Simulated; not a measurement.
## Collinear magnetic orders of EuCu2Sn2

Does EuCu2Sn2 prefer parallel or opposed moments?

Calculated with an electronic-structure code; PBEsol with U = 6 eV on Eu f; plane-wave spin-polarised DFT, collinear, default PAW files, self-consistent single point.

Report form: the programs' logs are mostly left out.

In doubt: couplings from runs with rigid moments are approximate, which bears on exchange couplings and what follows from them.

### Step 1. The structure

Symmetry: C2/m, No. 12, monoclinic system. The conventional cell has a = 11.174 Å, b = 4.290 Å, c = 4.757 Å, α = 90.00°, β = 108.69°, γ = 90.00°. Nearest to Eu lie 6 Cu at 3.17 to 3.35 Å and 4 Sn at 3.43 Å. Nearest to Cu lie 2 Cu at 2.58 Å and 4 Sn at 2.59 to 2.65 Å and 3 Eu at 3.17 to 3.35 Å. Nearest to Sn lie 4 Cu at 2.59 to 2.65 Å and 3 Sn at 3.00 to 3.47 Å and 2 Eu at 3.43 Å. Farther neighbours are not listed.

### Step 2. Order 1, typed as ferro +

The first start has every moment pointing the same way.

The input, input.yaml:

```yaml
crystal:
  lattice:
    - [5.5867565948, -2.14516121, 0.0]
    - [5.5867565948, 2.14516121, 0.0]
    - [-1.5245850543, 0.0, 4.5056535195]
  atoms:
    - { symbol: Eu, position: [0.0, 0.0, 0.0], spin: 7.0 }
    - { symbol: Cu, position: [0.25785662, 0.25785662, 0.85591815] }
    - { symbol: Cu, position: [0.74214338, 0.74214338, 0.14408185] }
    - { symbol: Sn, position: [0.64098074, 0.64098074, 0.57185733] }
    - { symbol: Sn, position: [0.35901926, 0.35901926, 0.42814267] }
magnetization:
  spin_polarized: true
kpoints:
  mp_grid: { grid: [8, 8, 8] }
hamiltonian:
  xc: pbesol
  hubbard:
    sites: [{ species: Eu, l: f, u_eff: 6.0 }]
    projectors: ortho-atomic
scf:
  occupations: { method: fermi_dirac, width: 0.1 }
checkpoint:
  write: ground.run
  compress: false
  write_wavefunctions: false
  write_every: 100000
output:
  write_density: true
  write_potential: true
  elf: true
  volumetric_format: npy
```

On the command line:

```sh
> dft run input.yaml --threads 4 --pin off --max-ram 8192MiB --backend cpu --events-out ev --progress --plain --runs-dir out
```

Run time: 51 s. Hardware: 4 threads of Intel Xeon Platinum 8559C (Emerald Rapids), shared host; peak memory 1.5 GiB.

Site moment by atom:

```
atom  site moment (μB)
 Eu1              6.91
 Cu2              0.00
 Cu3              0.00
 Sn4             -0.01
 Sn5             -0.01
```

The run ends ferromagnetic, with moments up to 6.91 μB.

Spin density in the ac plane of the conventional cell at fractional y = 0.000, with atoms of Eu and Cu and Sn within 0.2 Å of it.

Values in units of 1e0 e/Å³, 7 rows by 16 columns, each cell a mean:
```
3.7 0.1 0.0 0.0 0.0 0.0 0.0 0.0 0.0 0.0 0.0 0.0 0.0 0.0 0.1 3.9
0.1 0.0 0.0 0.0 0.0 0.0 0.0 0.0 0.0 0.0 0.0 0.0 0.0 0.0 0.0 0.1
0.0 0.0 0.0 0.0 0.0 0.0 0.0 0.0 0.0 0.0 0.0 0.0 0.0 0.0 0.0 0.0
0.0 0.0 0.0 0.0 0.0 0.0 0.0 0.0 0.0 0.0 0.0 0.0 0.0 0.0 0.0 0.0
0.0 0.0 0.0 0.0 0.0 0.0 0.0 0.0 0.0 0.0 0.0 0.0 0.0 0.0 0.0 0.0
0.4 0.1 0.0 0.0 0.0 0.0 0.0 0.0 0.0 0.0 0.0 0.0 0.0 0.0 0.0 0.1
7.8 0.4 0.0 0.0 0.0 0.0 0.0 0.0 0.0 0.0 0.0 0.0 0.0 0.0 0.1 3.7
```
Columns run along a (11.2 Å), rows up along c (4.8 Å), edges of the conventional cell, whose origin can differ from the input's. Atoms in or near the plane, at fractional coordinates: Eu at (0.00, 0.00), Cu at (0.26, 0.86), Cu at (0.74, 0.14), Sn at (0.64, 0.57), Sn at (0.36, 0.43).

Valence density in the ac plane of the conventional cell at fractional y = 0.000, with atoms of Eu and Cu and Sn within 0.2 Å of it. It is the smooth field of the valence electrons, not physical close to the nuclei.

Ten steps, logarithmic in the rise over the least value, from '0' (0 e/Å³) to '9' (52 e/Å³), each cell a mean:
```
6420002576200000000001110000246
4210014897200000000001000000234
1000014884100000000111100000112
0000012431000000001343100000000
0000001110111100013565200000000
0000000001244210024675200000000
0000000012565310024553100000000
0000000014675210012321000000000
0000000013553100001111122100000
1100000012221000000001465200000
3320000001100000000014897200012
5531000001000000000014895100024
7531000122100000000013542000146
```
Columns run along a (11.2 Å), rows up along c (4.8 Å), edges of the conventional cell, whose origin can differ from the input's. Atoms in or near the plane, at fractional coordinates: Eu at (0.00, 0.00), Cu at (0.26, 0.86), Cu at (0.74, 0.14), Sn at (0.64, 0.57), Sn at (0.36, 0.43).

ELF in the ac plane of the conventional cell at fractional y = 0.000, with atoms of Eu and Cu and Sn within 0.2 Å of it. It is the smooth field of the valence electrons, not physical close to the nuclei.

Ten even steps from '0' (0.01) to '9' (0.80), each cell a mean:
```
4872122464223321123322222212795
9741223895224432234444343202699
6311223663246653344433443101467
1012222322456665443222333100122
0123322224444455432001332110000
1123322344312345431001332211111
1122222333000245431012333223221
0001112332000345543334432233321
0000012332012345555554222223210
4431012333333444566642343222112
8873013444444432355422795222137
7884113333344311233323784221378
1684122222223211123222332221694
```
Columns run along a (11.2 Å), rows up along c (4.8 Å), edges of the conventional cell, whose origin can differ from the input's. Atoms in or near the plane, at fractional coordinates: Eu at (0.00, 0.00), Cu at (0.26, 0.86), Cu at (0.74, 0.14), Sn at (0.64, 0.57), Sn at (0.36, 0.43).

### Step 3. Order 2, typed as antiferro q=(0,1/2,1/2) +−

Wavevectors q are in fractions of the reciprocal vectors of the first cell as typed.

Now an order with opposed moments, at the same cutoff and smearing.

The cell is doubled to 10 atoms to hold this order.

input.yaml, the sections that differ from step 2:

```yaml
crystal:
  lattice:
    - [5.5867565948, -2.14516121, 0.0]
    - [11.1735131896, 4.29032242, 0.0]
    - [4.0621715405, 2.14516121, 4.5056535195]
  atoms:
    - { symbol: Eu, position: [0.0, 0.0, 0.0], spin: 7.0 }
    - { symbol: Eu, position: [0.0, 0.5, 0.0], spin: -7.0 }
    - { symbol: Cu, position: [0.25785662, 0.700969235, 0.85591815] }
    - { symbol: Cu, position: [0.25785662, 0.200969235, 0.85591815] }
    - { symbol: Cu, position: [0.74214338, 0.299030765, 0.14408185] }
    - { symbol: Cu, position: [0.74214338, 0.799030765, 0.14408185] }
    - { symbol: Sn, position: [0.64098074, 0.034561705, 0.57185733] }
    - { symbol: Sn, position: [0.64098074, 0.534561705, 0.57185733] }
    - { symbol: Sn, position: [0.35901926, 0.965438295, 0.42814267] }
    - { symbol: Sn, position: [0.35901926, 0.465438295, 0.42814267] }
kpoints:
  mp_grid: { grid: [8, 4, 8] }
# magnetization, hamiltonian, scf, checkpoint: as in step 2
# output: removed
```

Wall time 3.9 min (4 threads); peak memory 4.6 GiB.

Site moment by atom:

```csv
atom,site moment (μB)
Eu1,6.92
Eu2,-6.92
Cu3,0.00
Cu4,0.00
Cu5,0.00
Cu6,0.00
Sn7,0.00
Sn8,0.00
Sn9,0.00
Sn10,0.00
```

The run ends antiferromagnetic, with moments up to 6.92 μB, 0.138 meV an atom below the first run in free energy.

### Step 4. Run 3 (antiferro q=(1/2,1/2,1/2) +−)

The density is converged from the given moments; the state reached depends on that start.

The cell is doubled to 10 atoms to hold this order.

This run holds the same structure in another cell (a 5.984 → 11.969 Å, b 11.969 → 11.174 Å, α 44.9 → 50.9°, β 62.0 → 44.9°, γ 42.0 → 21.0°).

input.yaml, the sections that differ from step 3:

```yaml
crystal:
  lattice:
    - [11.1735131896, -4.29032242, 0.0]
    - [11.1735131896, 0.0, 0.0]
    - [4.0621715405, -2.14516121, 4.5056535195]
  atoms:
    - { symbol: Eu, position: [0.0, 0.0, 0.0], spin: 7.0 }
    - { symbol: Eu, position: [0.5, 0.0, 0.0], spin: -7.0 }
    - { symbol: Cu, position: [0.572040925, 0.25785662, 0.85591815] }
    - { symbol: Cu, position: [0.072040925, 0.25785662, 0.85591815] }
    - { symbol: Cu, position: [0.927959075, 0.74214338, 0.14408185] }
    - { symbol: Cu, position: [0.427959075, 0.74214338, 0.14408185] }
    - { symbol: Sn, position: [0.714071335, 0.64098074, 0.57185733] }
    - { symbol: Sn, position: [0.214071335, 0.64098074, 0.57185733] }
    - { symbol: Sn, position: [0.785928665, 0.35901926, 0.42814267] }
    - { symbol: Sn, position: [0.285928665, 0.35901926, 0.42814267] }
kpoints:
  mp_grid: { grid: [4, 8, 8] }
# magnetization, hamiltonian, scf, checkpoint: as in step 3
```

Wall time 2.4 min (4 threads); peak memory 3 GiB.

Site moment by atom:

```
atom  site moment (μB)
 Eu1              6.91
 Eu2             -6.91
 Cu3              0.00
 Cu4              0.00
 Cu5              0.00
 Cu6              0.00
 Sn7              0.00
 Sn8              0.00
 Sn9              0.00
Sn10              0.00
```

The run ends antiferromagnetic, with moments up to 6.91 μB.

### Step 5. Run 4 (antiferro q=(1/2,1/2,0) +−)

The cell is doubled to 10 atoms to hold this order.

This run holds the same structure in another cell (c 6.435 → 4.757 Å, α 50.9 → 108.7°, β 44.9 → 107.4°).

input.yaml, the sections that differ from step 4:

```yaml
crystal:
  lattice:
    - [11.1735131896, -4.29032242, 0.0]
    - [11.1735131896, 0.0, 0.0]
    - [-1.5245850543, 0.0, 4.5056535195]
  atoms:
    - { symbol: Eu, position: [0.0, 0.0, 0.0], spin: 7.0 }
    - { symbol: Eu, position: [0.5, 0.0, 0.0], spin: -7.0 }
    - { symbol: Cu, position: [0.0, 0.25785662, 0.85591815] }
    - { symbol: Cu, position: [0.5, 0.25785662, 0.85591815] }
    - { symbol: Cu, position: [0.0, 0.74214338, 0.14408185] }
    - { symbol: Cu, position: [0.5, 0.74214338, 0.14408185] }
    - { symbol: Sn, position: [0.0, 0.64098074, 0.57185733] }
    - { symbol: Sn, position: [0.5, 0.64098074, 0.57185733] }
    - { symbol: Sn, position: [0.0, 0.35901926, 0.42814267] }
    - { symbol: Sn, position: [0.5, 0.35901926, 0.42814267] }
# magnetization, kpoints, hamiltonian, scf, checkpoint: as in step 4
```

Run time: 2.3 min. Hardware: 4 threads; peak memory 3.2 GiB.

The run ends antiferromagnetic, with moments up to 6.91 μB.

### Step 6. Order 5, typed as antiferro q=(0,0,1/2) +−

This order needs a doubled cell of 10 atoms.

This run holds the same structure in another cell (a 11.969 → 5.984 Å, b 11.174 → 5.984 Å, c 4.757 → 9.513 Å, α 108.7 → 107.4°, γ 21.0 → 42.0°).

input.yaml, the sections that differ from step 5:

```yaml
crystal:
  lattice:
    - [5.5867565948, -2.14516121, 0.0]
    - [5.5867565948, 2.14516121, 0.0]
    - [-3.0491701086, 0.0, 9.011307039]
  atoms:
    - { symbol: Eu, position: [0.0, 0.0, 0.0], spin: 7.0 }
    - { symbol: Eu, position: [0.0, 0.0, 0.5], spin: -7.0 }
    - { symbol: Cu, position: [0.25785662, 0.25785662, 0.427959075] }
    - { symbol: Cu, position: [0.25785662, 0.25785662, 0.927959075] }
    - { symbol: Cu, position: [0.74214338, 0.74214338, 0.072040925] }
    - { symbol: Cu, position: [0.74214338, 0.74214338, 0.572040925] }
    - { symbol: Sn, position: [0.64098074, 0.64098074, 0.285928665] }
    - { symbol: Sn, position: [0.64098074, 0.64098074, 0.785928665] }
    - { symbol: Sn, position: [0.35901926, 0.35901926, 0.214071335] }
    - { symbol: Sn, position: [0.35901926, 0.35901926, 0.714071335] }
kpoints:
  mp_grid: { grid: [8, 8, 4] }
# magnetization, hamiltonian, scf, checkpoint: as in step 5
```

Run time: 2.2 min. Hardware: 4 threads; peak memory 3 GiB; 8.2 min of CPU time.

The run ends antiferromagnetic, with moments up to 6.92 μB, 0.281 meV an atom below the first run in free energy.

### Step 7. Order 6, typed as antiferro q=(0,1/2,0) +−

The cell is doubled to 10 atoms to hold this order.

This run holds the same structure in another cell (b 5.984 → 11.969 Å, c 9.513 → 4.757 Å).

input.yaml, the sections that differ from step 6:

```yaml
crystal:
  lattice:
    - [5.5867565948, -2.14516121, 0.0]
    - [11.1735131896, 4.29032242, 0.0]
    - [-1.5245850543, 0.0, 4.5056535195]
  atoms:
    - { symbol: Eu, position: [0.0, 0.0, 0.0], spin: 7.0 }
    - { symbol: Eu, position: [0.0, 0.5, 0.0], spin: -7.0 }
    - { symbol: Cu, position: [0.25785662, 0.12892831, 0.85591815] }
    - { symbol: Cu, position: [0.25785662, 0.62892831, 0.85591815] }
    - { symbol: Cu, position: [0.74214338, 0.37107169, 0.14408185] }
    - { symbol: Cu, position: [0.74214338, 0.87107169, 0.14408185] }
    - { symbol: Sn, position: [0.64098074, 0.32049037, 0.57185733] }
    - { symbol: Sn, position: [0.64098074, 0.82049037, 0.57185733] }
    - { symbol: Sn, position: [0.35901926, 0.17950963, 0.42814267] }
    - { symbol: Sn, position: [0.35901926, 0.67950963, 0.42814267] }
kpoints:
  mp_grid: { grid: [8, 4, 8] }
# magnetization, hamiltonian, scf, checkpoint: as in step 6
```

Run time: 4.1 min. Hardware: 4 threads; peak memory 4.5 GiB.

The run ends antiferromagnetic, with moments up to 6.92 μB.

### Step 8. Ranking

Lowest of the starts tried; no proof of the ground state. Ranking, by row:

```
                 typed order        final state  order kept  energy over the lowest (meV an atom)  energy (meV a magnetic atom)  largest moment (μB)  net moment (μB a cell)  atoms
    antiferro q=(0,0,1/2) +-  antiferromagnetic         yes                                     0                             0                6.918                       0     10
  antiferro q=(0,1/2,1/2) +-  antiferromagnetic         yes                                 0.143                         0.714                6.915                       0     10
  antiferro q=(1/2,1/2,0) +-  antiferromagnetic         yes                                 0.232                         1.162                6.914                       0     10
    antiferro q=(0,1/2,0) +-  antiferromagnetic         yes                                 0.263                         1.313                6.915                       0     10
                     ferro +      ferromagnetic         yes                                 0.281                         1.405                6.914                   7.089      5
antiferro q=(1/2,1/2,1/2) +-  antiferromagnetic         yes                                  0.33                         1.648                6.914                       0     10
```

### Step 9. Check by the couplings

Couplings from a run on the lowest state (rigid moments), the nearest shells, then any above a tenth of the largest J:

| pair | distance (Å) | mean J (meV) | range within the shell (meV) |
| --- | --- | --- | --- |
| Eu–Eu | 4.29 | 0.111 | 0 |
| Eu–Eu | 4.76 | -0.145 | 0 |
| Eu–Eu | 5.98 | 0.0458 | 0 |
| Eu–Eu | 6.41 | 0.00481 | 0 |
| Eu–Eu | 6.43 | -0.0168 | 0 |
| Eu–Eu | 8.52 | 0.0300 | 0 |
| Eu–Eu | 8.58 | -0.00446 | 0 |
| Eu–Eu | 8.69 | -0.0212 | 0 |
| Eu–Eu | 8.84 | -0.0957 | 0 |
| Eu–Eu | 9.51 | -0.0307 | 0 |
| Eu–Eu | 9.60 | -0.0178 | 0 |
| Eu–Eu | 10.60 | 0.0430 | 0 |
| Eu–Eu | 10.65 | 0.0184 | 0 |

With E = −Σ J e·e over ordered pairs, summed pair by pair out to 11.48 Å, the orders cost (meV a magnetic atom):

```csv
typed order,self-consistent,from the couplings
"antiferro q=(0,0,1/2) +-",0.0,0.0
"antiferro q=(0,1/2,1/2) +-",0.7,0.8
"antiferro q=(1/2,1/2,0) +-",1.2,0.9
"antiferro q=(0,1/2,0) +-",1.3,1.6
ferro +,1.4,1.2
"antiferro q=(1/2,1/2,1/2) +-",1.6,1.1
```

### Step 10. Results

```yaml
lowest_state_found: antiferromagnetic (typed antiferro q=(0,0,1/2) +−)
largest_site_moment_in_that_state: 6.92 μB
net_moment_a_cell_in_that_state: 0 μB
next_state: antiferromagnetic, 0.714 meV a magnetic atom higher
```

What this shows: Of the runs that finished, the antiferromagnetic state from the start «antiferro q=(0,0,1/2) +−» lies lowest, with moments up to 6.92 μB, 0.71 meV a magnetic atom below the next, another antiferromagnetic state. The two lowest states lie so close that the mesh, the functional or spin–orbit coupling could swap them. The moments on Eu change by no more than 1 % between the orders, so they keep their size. A coupling run on the lowest state with moments reads a negative rotation (-0.32 meV a cell at q = (0.12, 0.12, -0.50) of its cell, a point of a coarse mesh), so another order, collinear or not, may lie lower; for orders in the ranking the self-consistent energies outweigh this reading. The couplings rank the orders otherwise than the self-consistent runs; why was not tested.

Caveats: Only free energies at a smearing of 0.1 eV are compared; with states at the Fermi level the differences shift at zero width. Only 6 distinct end states were reached, which is no proof of the ground state: further patterns and wavevectors are not in the ranking. The cell is a computed entry of a database, at its computed volume; whether it is the phase that this substance takes at low temperature was not checked, so the results belong to this structure alone. The 4f shell is half filled, so it carries no orbital moment to first order.

[Logs and program files are shortened in this print: banners, set-up blocks, solver, clock and traceback lines can be left out without a mark of their own.]

[Logs are printed without paths, hosts, clocks, repeated set-up lines and the standing remarks that a program may print on its own settings, such as how far it seeks lower states.]

[Hosts, paths, dates, database ids (printed as entryN), source tags and the programs' standing remarks are cut or masked in the printed files.]

[Where a cell is said to come from a database of computed structures, the database is the Materials Project.]
